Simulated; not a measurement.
# Al2O3 (R-3c): V_O, q = 0, part 2 of 2

How does the lattice of Al2O3 (R-3c) respond to V_O at charge 0, and which states lie at the filling edge? The model is a cell of 80 host atoms with 1 O taken out.

Plane-wave PAW DFT, r2SCAN; relaxation and single points of a defect supercell.

So far: The starting structure; Relaxing the atoms, r2SCAN.

### 3. Levels and charges at this geometry

Level of this step: plane-wave PAW DFT, r2SCAN; single point of a neutral defect supercell on the structure relaxed with r2SCAN.

This run also reports how far each state near the gap is spread.

q0.point/input.yaml

```yaml
crystal:
  checkpoint: "../q0.relax.run"
  host: checkpoint
basis:
  ecutwfc: 500
  xc_grid: 2
hamiltonian:
  xc: r2scan
kpoints:
  mp_grid: { grid: [1, 1, 1], shift: [0.25, 0.25, 0.25] }
scf:
  occupations: { method: fixed }
  max_iter: 100
output:
  forces: true
  eigenvalues: true
  charged_corrections:
    epsilon: [3.28, 3.28, 3.25]
    static_epsilon: [9.55, 9.55, 11.6]
    defect_position: [0.625, 0.278073, 0.471927]
  eigenstates: { localisation: true }
  populations: true
  band_densities: [{ bands: [v1, v1] }, { bands: [c1, c1] }]
  write_density: true
  write_potential: true
  volumetric_format: npy
checkpoint:
  read: "../q0.relax.run"
  write: "../q0.point.run"
  compress: false
  write_wavefunctions: false
  write_every: 100000
```

Command:

```sh
$ dft run input.yaml --threads 4 --pin off --max-ram 6594MiB --backend cpu --events-out ev --progress --plain --runs-dir out
```

Numbers of over 12 decimals in the logs are rounded to 6 here.

Output:

```text
[...]
crystal.checkpoint: the structure is that of <dir>, a `relax` run, at its step 5: its result, under r2scan at a charge of 0 e; 79 atoms read, 0 with a starting moment; crystal.structure_sha256 for this input is
[...]
Crystal: 79 atoms, lattice volume = 679.597 Å³
Basis set: ecut = 500 eV, 17281 PW (Γ), exchange–correlation on 150×150×150 points (8 copies of the dense FFT grid, shifted against one another)
Bands: 268, of which v1, the nominal top of the filled ones, is band 189 counted from 1 (188 counted from 0)
Symmetry: 1 space group operations
[...]
k-points: 1
[...]
SCF iter   1: F=—  HF=-44151.409272 eV  |F-HF|=—  |Δ(HF+E_count)|=         —  Δρ=4.98e-7  dr2=9.78e-10  dr2_τ=6.27e-11  ethr=1.00e-12  ⟨swp⟩=3.0  Hψ=632  notcnv=0
[...]
SCF iter   2: F=-44151.409272 eV  HF=-44151.409272 eV  |F-HF|=1.53e-10  |Δ(HF+E_count)|=  1.82e-10  Δρ=2.70e-7  dr2=3.27e-10  dr2_τ=1.98e-11  ethr=1.00e-12  ⟨swp⟩=6.0  Hψ=982  notcnv=0
SCF 1 converged in 2 iterations: F = -44151.409272 eV  dr2 = 3.27e-10
[...]
SCF converged after 2 iterations
Free energy (F): -44151.409272 eV
[...]
Internal energy: -44151.409272 eV  (E = F + TS)
E sigma→0 (E₀):  -44151.409272 eV
Fermi energy:    9.815299 eV
[...]
--- Forces (eV/Å), atoms counted from 1 ---
  atom   1  Al     0.00009216     0.00288802    -0.00350082
  atom   2  Al    -0.00903341    -0.00091715    -0.00497361
  [... 13 atoms left out ...]
  atom  16  O      0.00084451     0.01926188     0.00087250
  [... 1 atom left out ...]
  atom  18  O      0.00349140     0.00766268     0.01359845
  [... 22 atoms left out ...]
  atom  41  Al     0.00586594     0.00217629     0.00150776
  [... 10 atoms left out ...]
  atom  52  Al     0.00657329    -0.00775156    -0.00864572
  atom  53  Al     0.00581903    -0.00790838     0.00515610
  [... 2 atoms left out ...]
  atom  56  O      0.00458600     0.00931712    -0.00781346
  atom  57  O     -0.00834345     0.00261856    -0.00952816
  [... 6 atoms left out ...]
  atom  64  O     -0.00006955    -0.00870959    -0.01019470
  [... 14 atoms left out ...]
  atom  79  O     -0.01098198     0.00580942     0.00226128
  max |Σ_I F_I| component: 1.26e-3 eV/Å
--- Band table (eV) ---
[...]
--- Löwdin populations: 79 sites ---
  site symbol       q [e]
     0     Al      1.6491
     1     Al      1.9075
  [... 13 atoms left out ...]
    15      O      6.8347
  [... 1 atom left out ...]
    17      O      6.8356
  [... 22 atoms left out ...]
    40     Al      1.9065
  [... 10 atoms left out ...]
    51     Al      1.7791
    52     Al      1.7790
  [... 2 atoms left out ...]
    55      O      6.8390
    56      O      6.8356
  [... 6 atoms left out ...]
    63      O      6.8373
  [... 14 atoms left out ...]
    78      O      6.8347
  spilling = 0.008333 (of n_electrons = 378.000000)
--- Band densities, each state counted as filled ---
  window                                       electrons  max residual (eV)  cut levels
  bands: [v1, v1]                               2.000000            8.1e-10           0
  bands: [c1, c1]                               2.000000             7.2e-6           0
```

Run time: 14 s. Hardware: 4 threads of Arm Neoverse V2, shared host; peak memory 1.6 GiB; 54 s of CPU time.

States next to the filling edge at the first k-point, on the run's own zero (eigenstates.tsv). The participation number counts the atoms that a state is spread over, of 79; bands count from 0.

| spin | band | energy (eV) | occupation | participation | largest share on | share |
| --- | --- | --- | --- | --- | --- | --- |
| both | 183 | 6.966 | 2.00 | 41.6 | O7 | 0.04 |
| both | 184 | 6.968 | 2.00 | 41.4 | O46 | 0.05 |
| both | 185 | 6.993 | 2.00 | 39.9 | O25 | 0.06 |
| both | 186 | 7.142 | 2.00 | 44.8 | O9 | 0.04 |
| both | 187 | 7.170 | 2.00 | 46.7 | O25 | 0.04 |
| both | 188 | 9.815 | 2.00 | 8.9 | Al2 | 0.20 |
| both | 189 | 14.751 | 0.00 | 62.0 | Al41 | 0.04 |
| both | 190 | 15.262 | 0.00 | 13.7 | Al41 | 0.17 |
| both | 191 | 15.366 | 0.00 | 11.1 | Al2 | 0.15 |
| both | 192 | 15.808 | 0.00 | 20.1 | Al2 | 0.11 |
| both | 193 | 16.483 | 0.00 | 68.4 | Al53 | 0.04 |

Under r2SCAN at one point at (¼, ¼, ¼), the highest filled state is spread over 9 of 79 atoms, and the lowest empty one, 4.94 eV above it, is spread over 62 of 79 atoms.

Valence electrons by atom (Löwdin), nearest atoms first, with the excess over far atoms of the same element, which can also hold differences between inequivalent host sites (the log counts sites from 0):

| atom | distance from the centre (Å) | electrons | excess |
| --- | --- | --- | --- |
| Al41 | 1.77 | 1.907 | 0.260 |
| Al2 | 1.77 | 1.907 | 0.261 |
| Al53 | 1.98 | 1.779 | 0.132 |
| Al52 | 1.99 | 1.779 | 0.133 |
| O16 | 2.51 | 6.835 | -0.003 |
| O79 | 2.51 | 6.835 | -0.003 |
| O57 | 2.61 | 6.836 | -0.002 |
| O18 | 2.62 | 6.836 | -0.002 |

Smooth density of the highest filled band in the bc plane at fractional x = 0.625, through the centre, with atoms of Al and O within 0.45 Å of it.

Ten steps, logarithmic in the rise over the least value, from '_' (0.00 Å⁻³) to '@' (0.21 Å⁻³), each cell a mean:
```
______________..::..________________________....__________
______________..::..__________________________..__________
__________________________________________________________
__________________________________________________________
__________________________________________________________
__________________________________________________________
__________________________________________________________
______..::::::........____________________________________
____..--++****++==......__________________________________
____--++##%%%%%%##++::____________________________________
____--**%%%%@@@@%%##++--__________________________________
____::++%%@@@@@@@@@@##++::________________......__________
__....--**%%@@@@@@@@%%##++......__________::::::..________
__......==**%%@@@@@@@@%%**--..::::__________......________
____....__--**##%%@@@@%%##++..::::________________________
______..____--++**##%%%%##++::__....______________________
______________..--==++****==::____________________________
________________....::----::..____________________________
________________..::::..__________________________________
__________________..::....________________________________
__________________________________________________________
__________________________________________________________
__________________________________________________________
______________..::__________________________..____________
```
Columns run along b (10.3 Å), rows up along c (10.3 Å). Atoms in or near the plane, at fractional coordinates: Al at (0.07, 0.07), Al at (0.18, 0.18), Al at (0.07, 0.57), Al at (0.17, 0.68), O at (0.28, 0.97), Al at (0.57, 0.07), Al at (0.68, 0.18), O at (0.78, 0.47), Al at (0.57, 0.57), Al at (0.68, 0.68), O at (0.78, 0.97).

Smooth density of the lowest empty band in the bc plane at fractional x = 0.625, through the centre, with atoms of Al and O within 0.45 Å of it.

Values in units of 1e-2 Å⁻³, 13 rows by 16 columns, each cell a mean:
```
0.1 0.1 0.3 0.2 2.1 1.0 0.1 0.2 0.1 0.1 0.2 0.2 1.4 0.6 0.1 0.1
0.1 0.0 0.1 0.2 0.1 0.1 0.1 0.2 0.1 0.0 0.1 0.2 0.1 0.1 0.1 0.2
0.2 0.2 0.3 0.3 0.2 0.2 0.3 0.3 0.2 0.2 0.3 0.3 0.2 0.1 0.2 0.2
0.1 0.2 0.2 0.3 0.2 0.1 0.1 0.2 0.2 0.3 0.3 0.3 0.1 0.0 0.1 0.2
0.2 0.1 0.2 0.8 1.1 0.3 0.1 0.2 0.3 0.4 0.4 0.3 0.2 0.1 0.1 0.2
0.3 0.4 0.6 0.7 2.2 1.7 0.6 0.4 0.3 0.3 0.3 0.1 0.2 0.2 0.2 0.4
0.2 0.6 2.1 1.4 0.9 1.5 1.1 0.3 0.2 0.2 0.3 0.4 2.2 0.5 0.2 0.2
0.1 0.1 1.0 1.9 1.3 0.7 0.7 0.3 0.0 0.1 0.2 0.2 0.8 0.6 0.1 0.2
0.2 0.1 0.2 0.6 0.9 0.6 0.2 0.1 0.0 0.1 0.2 0.3 0.2 0.1 0.2 0.3
0.2 0.3 0.3 0.3 0.2 0.1 0.1 0.0 0.1 0.2 0.3 0.4 0.2 0.1 0.2 0.3
0.2 0.3 0.3 0.2 0.1 0.1 0.0 0.1 0.1 0.2 0.2 0.2 0.2 0.0 0.1 0.2
0.3 0.4 0.4 0.2 0.3 0.2 0.2 0.3 0.2 0.2 0.2 0.1 0.2 0.2 0.1 0.3
0.3 0.3 0.2 0.3 0.8 0.2 0.3 0.4 0.3 0.2 0.1 0.1 0.5 0.1 0.2 0.3
```
Columns run along b (10.3 Å), rows up along c (10.3 Å). Atoms in or near the plane, at fractional coordinates: Al at (0.07, 0.07), Al at (0.18, 0.18), Al at (0.07, 0.57), Al at (0.17, 0.68), O at (0.28, 0.97), Al at (0.57, 0.07), Al at (0.68, 0.18), O at (0.78, 0.47), Al at (0.57, 0.57), Al at (0.68, 0.68), O at (0.78, 0.97).

Valence density in the bc plane at fractional x = 0.625, through the centre, with atoms of Al and O within 0.45 Å of it. It is the smooth field of the valence electrons, not physical close to the nuclei.

Ten steps, logarithmic in the rise over the least value, from '_' (0.1 e/Å³) to '@' (6.9 e/Å³), each cell a mean:
```
======::::==##@@@@%%++::__..--====--::::++%%@@@@##==....::
==++++==::::==##%%%%**==....--++++==--..::++%%@@%%++::..::
--==++==::....--++**++--..__..==++++--..__::==++**==::__..
..::--==--..____..::::::..____::--==--::______::::::..____
__..::::::..........__________....::::::..........________
....::::....::------::______....::::......::----::..______
::::::::..__..--==++==--......::::::..____::==++++--::....
::::::::::____::==++++==--::::::::::::..__..--==++++--::::
::::::::::......::--====--::..::::::::::....::--======--::
__....::::::::......::::::::..__....::--------::::::::::..
..____..::::::::....____......______::==++****==..____....
--::......::::::::..______..::--::..::==**%%@@##==..____::
======::....::::::::..____..--====--::::++%%@@@@##==....::
==++++==::......::::::..__..--++++==--..::++%%@@%%++::__::
--==++==--..____..::::....__::==++++--::__::==++**==::____
..::--==--..______........____::--==--::______::::::..____
__..::::::..........__________..::::::::........__________
....::::....::------::..____....::::......::----::..______
::::::::..__..--==++==--......::::::::____::==++++--::....
::::::::..____::==++++==--::::::::::::..__..--==++++--::::
::::::::::......::--====--::::::::::::::....::--======--::
__....::::------::::::::::::..__....::--------::::::::::..
..____..--++****++--..__......______::==++****==..____....
--::....--++##@@%%**--____..::::::..::==**%%@@##==..__..::
```
Columns run along b (10.3 Å), rows up along c (10.3 Å). Atoms in or near the plane, at fractional coordinates: Al at (0.07, 0.07), Al at (0.18, 0.18), Al at (0.07, 0.57), Al at (0.17, 0.68), O at (0.28, 0.97), Al at (0.57, 0.07), Al at (0.68, 0.18), O at (0.78, 0.47), Al at (0.57, 0.57), Al at (0.68, 0.68), O at (0.78, 0.97).

### 4. What came out

* charge: 0
* total moment: none, the run has no spin polarisation
* energy gained in the first finished relaxation of this state as set up: 1.98 eV, from the randomly displaced start
* largest displacement from the ideal sites: 0.09 Å
* atoms nearest to the centre: Al 1.77, Al 1.77, Al 1.98, Al 1.99, O 2.51, O 2.51 Å
* highest filled state at the first k-point: spread over 9 of 79 atoms
* lowest empty state at the first k-point: 4.94 eV above it, spread over 62 of 79 atoms

**Reading.** At charge 0 the cell relaxes by 1.98 eV from its start (a figure that depends in part on that start) in its first finished relaxation; after the last one (r2SCAN) atoms stand up to 0.09 Å from the ideal sites; at the first k-point the highest filled state is spread over 9 of 79 atoms and the lowest empty one lies 4.94 eV above it. place-levels (r2SCAN) holds charge 0 at 0 μB, and puts (+1/0) at 3.26 eV and (0/−1) at 7.28 eV above the valence top, with a gap of 7.14 eV. The energy fell by 1.978 eV from the randomly displaced start; against the sites as typed, Al2 ends farthest off, by 0.09 Å, once the mean shift is taken out. Keep in mind: one k-point off the zone centre stands for the whole zone; r2SCAN makes the gap too small and tends to spread out bound carriers.

[Logs are printed without paths, hosts, clocks, repeated set-up lines and the standing remarks that a program may print on its own settings, such as how far it seeks lower states.]

[Hosts, paths, dates, database ids (printed as entryN), source tags and the programs' standing remarks are cut or masked in the printed files.]

[A defect's name tells the site on which it was built; relaxed atoms can leave that site.]

[For some hosts the program warned that the k-mesh of the response run may be too coarse for force constants and the static dielectric constant; such warnings are not shown here.]
